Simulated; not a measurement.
## Optical response of MgI2

Wanted: where MgI2 starts to absorb, how strongly, and its refractive index. The cell comes from an older database entry, whose edges can differ from later determinations, mostly by under a per cent.

Main program and level: unnamed code; DFT, PBE, plane-wave PAW, default files, scalar-relativistic, independent-particle optical response without local fields.

Report form: the programs' logs are mostly left out.

The database entry behind the starting cell has ideal inner coordinates that were not refined, so it need not match the best structure at ambient conditions.

### Step 1. Starting point

It takes space group P-3m1 (No. 164, trigonal). Conventional cell: a = 4.140 Å, b = 4.140 Å, c = 6.880 Å, α = 90.00°, β = 90.00°, γ = 120.00°. Nearest to I lie 3 Mg at 2.94 Å. Mg has 6 I at 2.94 Å nearest. Farther neighbours and most contacts between anions are not listed.

### Step 2. Ground state and bands

The self-consistent density comes first; it also tells whether there is a gap, which decides the occupations and the need for a Drude term.

This step: DFT, PBE, plane-wave PAW, default files, scalar-relativistic, ground state.

File input.yaml:

```yaml
crystal:
  lattice:
    - [4.14, 0.0, 0.0]
    - [-2.07, 3.5853451717, 0.0]
    - [0.0, 0.0, 6.88]
  atoms:
    - { symbol: I, position: [0.6666666667, 0.3333333333, 0.75] }
    - { symbol: I, position: [0.3333333333, 0.6666666667, 0.25] }
    - { symbol: Mg, position: [0.0, 0.0, 0.0] }
kpoints:
  mp_grid: { grid: [6, 6, 4] }
  band_path:
    path:
      - [[0.0, 0.0, 0.0], [0.5, 0.0, 0.0], [0.33333333, 0.33333333, 0.0], [0.0, 0.0, 0.0], [0.0, 0.0, 0.5], [0.5, 0.0, 0.5], [0.33333333, 0.33333333, 0.5], [0.0, 0.0, 0.5]]
      - [[0.5, 0.0, 0.5], [0.5, 0.0, 0.0]]
      - [[0.33333333, 0.33333333, 0.0], [0.33333333, 0.33333333, 0.5]]
    npoints: 6
scf:
  occupations: { method: fermi_dirac, width: 0.05 }
  n_extra_bands: 7
hamiltonian:
  xc: pbe
  pseudopotentials: { kind: paw }
output:
  forces: true
  stress: true
  populations: true
  write_bands: true
  write_density: true
  write_potential: true
  elf: true
  volumetric_format: npy
```

On the command line:

```bash
dft run input.yaml --threads 4 --pin off --max-ram 8192MiB --backend cpu --events-out ev --progress --plain --runs-dir out
```

Run time: 2.2 s. Hardware: 4 threads of Intel Xeon Platinum 8488C (Sapphire Rapids), shared host; peak memory 0.48 GiB.

Numbers from this step:

- free energy: -16952.7646 eV
- Fermi energy: 6.709 eV
- gap by band count: 3.491 eV
- electrons: 44
- symmetry operations: 12
- pressure: 0.6559 GPa
- gap on the k-mesh: 3.491 eV
- volume: 102.1 Å³
- gap on the path: 3.468 eV
- least direct gap on the path: 3.642 eV

There is a gap, 3.47 eV on the path, so no carriers' term is needed. The cell is left with a pressure of 0.7 GPa and forces up to 0.25 eV/Å, as it stands unrelaxed at this level.

Electronic bands along the path, in eV, zero at the Fermi level; v1 is the highest filled band, c1 the lowest empty one:

```csv
point,v4,v3,v2,v1,c1,c2,c3,c4
Γ,-2.11,-1.77,-1.74,-1.74,1.90,3.12,5.08,5.08
halfway,-3.26,-2.65,-2.02,-1.92,2.77,3.68,4.54,5.37
M,-3.67,-3.03,-2.70,-2.15,1.93,3.56,3.66,5.14
halfway,-3.57,-3.54,-2.76,-2.75,2.15,4.24,4.56,5.23
K,-4.02,-3.62,-3.05,-3.05,2.00,5.44,5.44,6.00
halfway,-3.79,-2.68,-2.37,-2.07,2.93,4.29,4.93,5.10
Γ,-2.11,-1.77,-1.74,-1.74,1.90,3.12,5.08,5.08
halfway,-2.06,-2.06,-1.79,-1.79,2.46,3.17,4.97,4.97
A,-1.99,-1.99,-1.87,-1.87,2.97,3.19,4.88,4.88
halfway,-2.82,-2.77,-2.46,-2.15,2.56,3.98,4.68,5.31
L,-2.86,-2.82,-2.58,-2.44,1.75,3.37,3.92,4.26
halfway,-3.65,-3.37,-2.39,-2.34,2.38,3.69,4.28,5.09
H,-4.46,-3.98,-2.29,-2.29,2.95,3.86,3.86,5.47
halfway,-3.13,-2.84,-2.46,-2.39,2.80,4.19,4.99,5.07
A,-1.99,-1.99,-1.87,-1.87,2.97,3.19,4.88,4.88
jump to L,-2.86,-2.82,-2.58,-2.44,1.75,3.37,3.92,4.26
halfway,-3.34,-2.95,-2.53,-2.27,1.76,3.29,4.29,4.79
M,-3.67,-3.03,-2.70,-2.15,1.93,3.56,3.66,5.14
jump to K,-4.02,-3.62,-3.05,-3.05,2.00,5.44,5.44,6.00
halfway,-4.29,-3.78,-2.63,-2.63,2.41,4.50,4.50,5.92
H,-4.46,-3.98,-2.29,-2.29,2.95,3.86,3.86,5.47
```

ELF in the ac plane at fractional y = 0.000, with atoms of Mg within 0.2 Å of it. It is the smooth field of the valence electrons, not physical close to the nuclei.

Values, 23 rows by 14 columns, each cell a mean:
```
0.33 0.40 0.22 0.05 0.14 0.20 0.19 0.18 0.19 0.20 0.09 0.06 0.34 0.38
0.38 0.30 0.09 0.08 0.32 0.40 0.41 0.41 0.41 0.40 0.23 0.06 0.16 0.34
0.08 0.05 0.09 0.30 0.57 0.64 0.65 0.65 0.65 0.63 0.49 0.23 0.05 0.06
0.04 0.07 0.23 0.47 0.67 0.72 0.72 0.72 0.72 0.71 0.61 0.41 0.14 0.06
0.08 0.11 0.28 0.50 0.69 0.74 0.72 0.71 0.73 0.73 0.64 0.44 0.19 0.10
0.06 0.09 0.24 0.47 0.68 0.73 0.72 0.71 0.73 0.73 0.62 0.41 0.16 0.08
0.03 0.06 0.18 0.41 0.65 0.73 0.74 0.73 0.73 0.72 0.57 0.34 0.11 0.05
0.02 0.03 0.13 0.32 0.58 0.69 0.74 0.74 0.73 0.68 0.49 0.26 0.07 0.03
0.01 0.02 0.07 0.20 0.42 0.56 0.64 0.65 0.62 0.53 0.33 0.16 0.04 0.02
0.01 0.01 0.03 0.08 0.19 0.27 0.34 0.35 0.32 0.25 0.14 0.07 0.02 0.01
0.00 0.00 0.01 0.02 0.04 0.06 0.07 0.08 0.07 0.05 0.03 0.02 0.01 0.00
0.00 0.00 0.01 0.02 0.03 0.04 0.05 0.05 0.05 0.04 0.02 0.01 0.01 0.00
0.00 0.01 0.02 0.05 0.11 0.17 0.22 0.23 0.20 0.16 0.09 0.04 0.01 0.01
0.01 0.02 0.06 0.16 0.35 0.47 0.56 0.58 0.54 0.45 0.27 0.13 0.03 0.01
0.02 0.03 0.11 0.28 0.54 0.66 0.72 0.73 0.71 0.64 0.44 0.23 0.06 0.02
0.03 0.05 0.17 0.38 0.63 0.72 0.74 0.74 0.74 0.71 0.55 0.32 0.10 0.04
0.05 0.07 0.22 0.45 0.67 0.73 0.72 0.72 0.73 0.72 0.61 0.38 0.14 0.06
0.07 0.11 0.27 0.49 0.69 0.74 0.72 0.71 0.73 0.73 0.63 0.43 0.18 0.09
0.06 0.10 0.27 0.50 0.69 0.73 0.73 0.72 0.73 0.73 0.63 0.44 0.18 0.08
0.05 0.04 0.13 0.36 0.61 0.67 0.68 0.68 0.68 0.66 0.54 0.29 0.07 0.04
0.27 0.18 0.05 0.15 0.43 0.51 0.52 0.52 0.52 0.50 0.33 0.10 0.08 0.22
0.37 0.41 0.18 0.05 0.18 0.24 0.24 0.23 0.24 0.24 0.11 0.05 0.30 0.40
0.23 0.37 0.28 0.05 0.10 0.14 0.12 0.12 0.13 0.13 0.06 0.08 0.38 0.32
```
Atoms in or near the plane, at fractional coordinates: Mg at (0.00, 0.00).

Valence density in the ac plane at fractional y = 0.000, with atoms of Mg within 0.2 Å of it. It is the smooth field of the valence electrons, not physical close to the nuclei.

Values in e/Å³, 23 rows by 14 columns, each cell a mean:
```
17  8  1  0  0  0  0  0  0  0  0  0  3 11
 4  2  0  0  0  0  0  0  0  0  0  0  1  2
 0  0  0  0  0  0  0  0  0  0  0  0  0  0
 0  0  0  0  0  0  0  0  0  0  0  0  0  0
 0  0  0  0  0  0  0  0  0  0  0  0  0  0
 0  0  0  0  0  0  0  0  0  0  0  0  0  0
 0  0  0  0  0  0  0  0  0  0  0  0  0  0
 0  0  0  0  0  0  0  0  0  0  0  0  0  0
 0  0  0  0  0  0  0  0  0  0  0  0  0  0
 0  0  0  0  0  0  0  0  0  0  0  0  0  0
 0  0  0  0  0  0  0  0  0  0  0  0  0  0
 0  0  0  0  0  0  0  0  0  0  0  0  0  0
 0  0  0  0  0  0  0  0  0  0  0  0  0  0
 0  0  0  0  0  0  0  0  0  0  0  0  0  0
 0  0  0  0  0  0  0  0  0  0  0  0  0  0
 0  0  0  0  0  0  0  0  0  0  0  0  0  0
 0  0  0  0  0  0  0  0  0  0  0  0  0  0
 0  0  0  0  0  0  0  0  0  0  0  0  0  0
 0  0  0  0  0  0  0  0  0  0  0  0  0  0
 0  0  0  0  0  0  0  0  0  0  0  0  0  0
 1  1  0  0  0  0  0  0  0  0  0  0  0  1
13  6  1  0  0  0  0  0  0  0  0  0  2  8
26 13  1  0  0  0  0  0  0  0  0  0  4 17
```
Atoms in or near the plane, at fractional coordinates: Mg at (0.00, 0.00).

### Step 3. Spectrum

With the density converged, the vertical transitions are summed over the zone.

This step: DFT, PBE, plane-wave PAW, default files, scalar-relativistic, independent-particle optical response without local fields.

input.yaml, the sections that differ from step 2:

```yaml
kpoints:
  mp_grid: { grid: [6, 6, 4] }
scf:
  occupations: { method: fixed }
output:
  optics:
    e_range: [0, 22]
    de: 0.05
    sigma: 0.2
    nscf_kmesh: { grid: [9, 9, 5] }
    bands: { spectra_wanted_up_to: 22 }
# crystal, hamiltonian: as in step 2
```

Elapsed: 32 s, on 4 threads; peak memory 1.4 GiB; 2.1 min of CPU time.

Read-outs, printed or worked out from the files:

```
electronic dielectric constant ε∞, mean over x, y and z (by symmetry where fewer were run)                                                          : 5.000
absorption onset, first axis (α over 10⁴ cm⁻¹, or the direct gap if that lies higher)                                                               : 3.642 eV
main peak of Im epsilon, first axis                                                                                                                 : 7.045 eV
centre of weight of the strongest loss peak in the window                                                                                           : 16.67 eV
photocurrent from vertical transitions in a film 500 nm thick on a perfect mirror (two passes), AM1.5G, no front reflection, all carriers collected : 0.2200 mA/cm²
least direct gap on the mesh                                                                                                                        : 3.642 eV
bands summed                                                                                                                                        : 75
spectra valid up to                                                                                                                                 : 30.96 eV
program's estimate of the k-sum error in Im epsilon                                                                                                 : 0.1 %
electrons in the f-sum                                                                                                                              : 31.37
```

The Im ε by photon energy; read off at these points:

```csv
photon energy (eV),E ∥ x or y,E ∥ z
3.00,0,0
3.50,0.0481,0.0272
4.00,0.939,0.760
4.50,3.03,3.91
5.00,8.25,4.65
5.50,8.22,4.27
6.00,8.36,11.9
6.15,8.71,12.7
6.50,8.70,11.4
7.00,9.62,8.68
7.50,7.95,9.21
8.00,6.79,7.54
8.50,3.85,3.64
9.00,2.65,2.29
9.50,2.50,2.22
10.00,2.26,2.04
10.50,1.81,1.50
11.00,1.47,1.38
11.50,1.24,1.40
12.00,1.02,1.00
12.50,0.826,0.880
13.00,0.747,0.869
13.50,0.635,0.755
14.00,0.546,0.671
14.50,0.537,0.540
15.00,0.587,0.501
15.50,0.512,0.465
16.00,0.422,0.419
16.50,0.369,0.381
17.00,0.328,0.356
17.50,0.379,0.327
18.00,0.326,0.305
18.50,0.285,0.290
19.00,0.237,0.265
19.50,0.201,0.218
20.00,0.194,0.205
20.50,0.193,0.195
21.00,0.174,0.185
21.50,0.178,0.175
22.00,0.158,0.147
```

Table of Re ε by photon energy:

```csv
photon energy (eV),E ∥ x or y,E ∥ z
0,5.03,4.93
1,5.14,5.03
2,5.50,5.37
3,6.36,6.16
4,8.84,8.73
5,8.85,7.17
6,4.59,8.55
7,1.16,0.594
8,-3.42,-4.45
9,-2.24,-2.51
10,-1.62,-1.60
11,-1.23,-0.952
12,-0.859,-0.829
13,-0.507,-0.436
14,-0.242,-0.317
15,-0.0381,-0.0811
16,0.00855,0.0355
17,0.180,0.152
18,0.226,0.244
19,0.290,0.300
20,0.396,0.381
21,0.461,0.442
22,0.495,0.477
```

Loss function −Im 1/ε at q → 0 against energy loss; read off at these points:

```csv
energy loss (eV),E ∥ x or y,E ∥ z
3.00,0,0
3.50,8.9e-4,5.5e-4
4.00,0.0119,0.00990
4.50,0.0229,0.0397
5.00,0.0564,0.0636
5.50,0.0761,0.0368
6.00,0.0919,0.0554
6.50,0.102,0.0860
7.00,0.102,0.115
7.50,0.123,0.107
8.00,0.118,0.0984
8.50,0.147,0.128
9.00,0.220,0.198
9.50,0.291,0.276
10.00,0.292,0.303
10.50,0.337,0.381
11.00,0.401,0.492
11.50,0.470,0.494
12.00,0.574,0.593
12.50,0.722,0.798
13.00,0.917,0.919
13.50,1.14,1.02
14.00,1.53,1.22
14.50,1.82,1.56
15.00,1.70,1.95
15.50,1.93,2.14
16.00,2.37,2.37
16.50,2.56,2.48
16.65,2.59,2.47
17.00,2.34,2.38
17.50,1.93,2.23
17.80,2.11,2.09
18.00,2.07,2.00
18.50,1.95,1.73
19.00,1.69,1.65
19.50,1.22,1.36
20.00,0.997,1.09
20.50,0.863,0.886
21.00,0.717,0.806
21.50,0.687,0.731
22.00,0.586,0.590
```

The refractive index n and extinction k by photon energy:

```csv
photon energy (eV),"n, E ∥ x or y","k, E ∥ x or y","n, E ∥ z","k, E ∥ z"
0,2.24,0,2.22,0
1,2.27,0,2.24,0
2,2.35,0,2.32,0
3,2.52,0,2.48,0
4,2.98,0.158,2.96,0.129
5,3.24,1.27,2.80,0.829
6,2.66,1.57,3.41,1.75
7,2.33,2.07,2.16,2.01
8,1.45,2.35,1.47,2.57
9,0.783,1.69,0.665,1.72
10,0.763,1.48,0.705,1.45
11,0.586,1.25,0.600,1.15
12,0.486,1.05,0.485,1.03
13,0.445,0.839,0.518,0.839
14,0.421,0.648,0.461,0.727
15,0.524,0.560,0.462,0.542
16,0.464,0.455,0.477,0.439
17,0.526,0.312,0.519,0.342
18,0.558,0.292,0.564,0.270
19,0.576,0.205,0.592,0.224
20,0.647,0.150,0.638,0.160
21,0.691,0.126,0.679,0.136
22,0.712,0.111,0.698,0.105
```

Values under 1 per cm are given as 1. Absorption coefficient against photon energy:

```csv
photon energy (eV),E ∥ x or y (1/cm),E ∥ z (1/cm)
0.000,1,1
0.500,1,1
1.000,1,1
1.500,1,1
2.000,1,1
2.500,1,1
3.000,1,1
3.500,3149,1817
4.000,63912,52106
4.500,2.1e5,2.9e5
5.000,6.5e5,4.2e5
5.500,7.9e5,3.7e5
6.000,9.6e5,1.1e6
6.500,1.2e6,1.5e6
7.000,1.5e6,1.4e6
7.500,1.6e6,1.7e6
8.000,1.9e6,2.1e6
8.500,1.8e6,1.9e6
9.000,1.5e6,1.6e6
9.500,1.4e6,1.5e6
10.000,1.5e6,1.5e6
10.500,1.5e6,1.4e6
11.000,1.4e6,1.3e6
11.500,1.3e6,1.3e6
12.000,1.3e6,1.3e6
12.500,1.2e6,1.1e6
13.000,1.1e6,1.1e6
13.500,1.0e6,1.1e6
14.000,9.2e5,1.0e6
14.500,8.2e5,9.4e5
15.000,8.5e5,8.2e5
15.500,8.3e5,7.9e5
16.000,7.4e5,7.1e5
16.500,6.4e5,6.5e5
17.000,5.4e5,5.9e5
17.500,5.8e5,5.4e5
18.000,5.3e5,4.9e5
18.500,4.7e5,4.6e5
19.000,4.0e5,4.3e5
19.500,3.2e5,3.6e5
20.000,3.0e5,3.3e5
20.500,3.0e5,3.0e5
21.000,2.7e5,2.9e5
21.500,2.8e5,2.8e5
22.000,2.5e5,2.3e5
```

From ε follow the optical constants at some laser and lamp lines:

```csv
wavelength (nm),n xy,k xy,R (%) xy,1/α xy,n z,k z,R (%) z,1/α z
1550,2.26,0.000,14.9,over 1 mm,2.23,0.000,14.6,over 1 mm
1064,2.28,0.000,15.2,over 1 mm,2.25,0.000,14.8,over 1 mm
800,2.30,0.000,15.5,over 1 mm,2.28,0.000,15.2,over 1 mm
633,2.34,0.000,16.1,over 1 mm,2.31,0.000,15.7,over 1 mm
450,2.46,0.000,17.9,over 1 mm,2.43,0.000,17.4,over 1 mm
308,2.99,0.168,25.0,146 nm,2.98,0.144,24.8,170 nm
193,2.50,1.739,34.5,8.8 nm,2.69,2.192,41.6,7.0 nm
```

Rows near the edge hang on the gap, which this functional as a rule makes too small, and phonon-assisted absorption is left out.

A film 1 µm thick would pass 72 % of daylight and look colourless, dimmed by reflection in transmission (x = 0.315, y = 0.332).

At 1064 nm the birefringence n(z) − n(x) is -0.024: the crystal is uniaxial negative at this level.

The f-sum over the summed bands holds 31.4 of the cell's 44 electrons outside the frozen cores, 32 of which lie in bands more than 12 eV below the Fermi level, whose transitions come at higher energies. Up to 22 eV the strength has a mean oscillator energy of 7.4 eV, close to the main peak.

### Step 4. Static response with local fields

Perturbation theory gives the static response with local fields and the functional's kernel, and it needs no empty bands.

This step: DFT, PBE, plane-wave PAW, default files, scalar-relativistic, static field response by perturbation theory with local fields.

input.yaml, as its differences from that of step 3:

```diff
@@ -16,8 +16,2 @@
   pseudopotentials: { kind: paw }
-output:
-  optics:
-    e_range: [0, 22]
-    de: 0.05
-    sigma: 0.2
-    nscf_kmesh: { grid: [9, 9, 5] }
-    bands: { spectra_wanted_up_to: 22 }
+dielectric: {}
```

Run time: 41 s. Hardware: 4 threads; peak memory 1.4 GiB.

This step gave:

```
electronic dielectric constant ε∞, mean over x, y and z (by symmetry where fewer were run) : 4.407
```

ε∞ with local fields:

```
4.55 0.00 0.00
0.00 4.55 0.00
0.00 0.00 4.12
```

Diagonal elements. Born, by row:

```csv
atom,Z*xx (e),Z*yy (e),Z*zz (e)
I1,-1.252,-1.252,-0.847
I2,-1.252,-1.252,-0.847
Mg3,2.503,2.503,1.695
```

Mean Born charges are I -1.12 and Mg +2.23, against formal valences of -1 and +2. They are far from isotropic: Mg has +2.50, +2.50 and +1.69 along x, y and z.

### Step 5. What came out

```json
{
 "gap on the path": "3.47 eV",
 "least direct gap on the path": "3.64 eV",
 "electronic dielectric constant ε∞, mean over x, y and z (by symmetry where fewer were run) (independent particles)": "5.00",
 "absorption onset, first axis (α over 10⁴ cm⁻¹, or the direct gap if that lies higher)": "3.64 eV",
 "main peak of Im epsilon, first axis": "7.04 eV",
 "centre of weight of the strongest loss peak in the window, first axis": "16.7 eV",
 "photocurrent from vertical transitions in a film 500 nm thick on a perfect mirror (two passes), AM1.5G, no front reflection, all carriers collected": "0.220 mA/cm²",
 "electronic dielectric constant ε∞, mean over x, y and z (by symmetry where fewer were run) (static response with local fields)": "4.41"
}
```

**Reading.** At this level (PBE, independent particles) MgI2 has a mean ε∞ = 5.00 (4.41 with local fields) and n = 2.26 at 1550 nm (E ∥ x); absorption sets in near 3.6 eV, and Im ε peaks at 7.0 eV (E ∥ x). The gap is indirect (3.47 eV), so absorption without phonons can begin only at the direct gap of 3.64 eV. Absorption passes 10⁴ cm⁻¹ from the direct gap on, 3.64 eV, in the ultraviolet, so the visible is passed. The strongest loss structure up to 22 eV has its centre of weight at 16.7 eV; a free-electron gas of the 31.4 electrons in the f-sum would put its plasmon at 20.6 eV. Distinct maxima of Im ε, read by a parabola through the highest points, lie at 5.12 eV (8.5), 5.67 eV (8.7) and 7.04 eV (9.6) for E ∥ x or y. The f-sum over the summed bands holds 31.4 of the cell's 44 electrons outside the frozen cores, 32 of which lie in bands more than 12 eV below the Fermi level, whose transitions come at higher energies. Up to 22 eV the strength has a mean oscillator energy of 7.4 eV, close to the main peak. A film 1 µm thick would pass 72 % of daylight and look colourless, dimmed by reflection in transmission (x = 0.315, y = 0.332). At 1064 nm the birefringence n(z) − n(x) is -0.024: the crystal is uniaxial negative at this level. In the base spectrum excitons and phonon-assisted transitions are missing, and so are local fields; PBE gaps are as a rule too small, which pulls the onset down and ε∞ up. In the base run ε includes the program's bounded estimate of what the bands above those summed add. Spin-orbit coupling is left out although heavy atoms are present.

[Logs are printed without paths, hosts, clocks, repeated set-up lines and the standing remarks that a program may print on its own settings, such as how far it seeks lower states.]

[Hosts, paths, dates, database ids (printed as entryN), source tags and the programs' standing remarks are cut or masked in the printed files.]
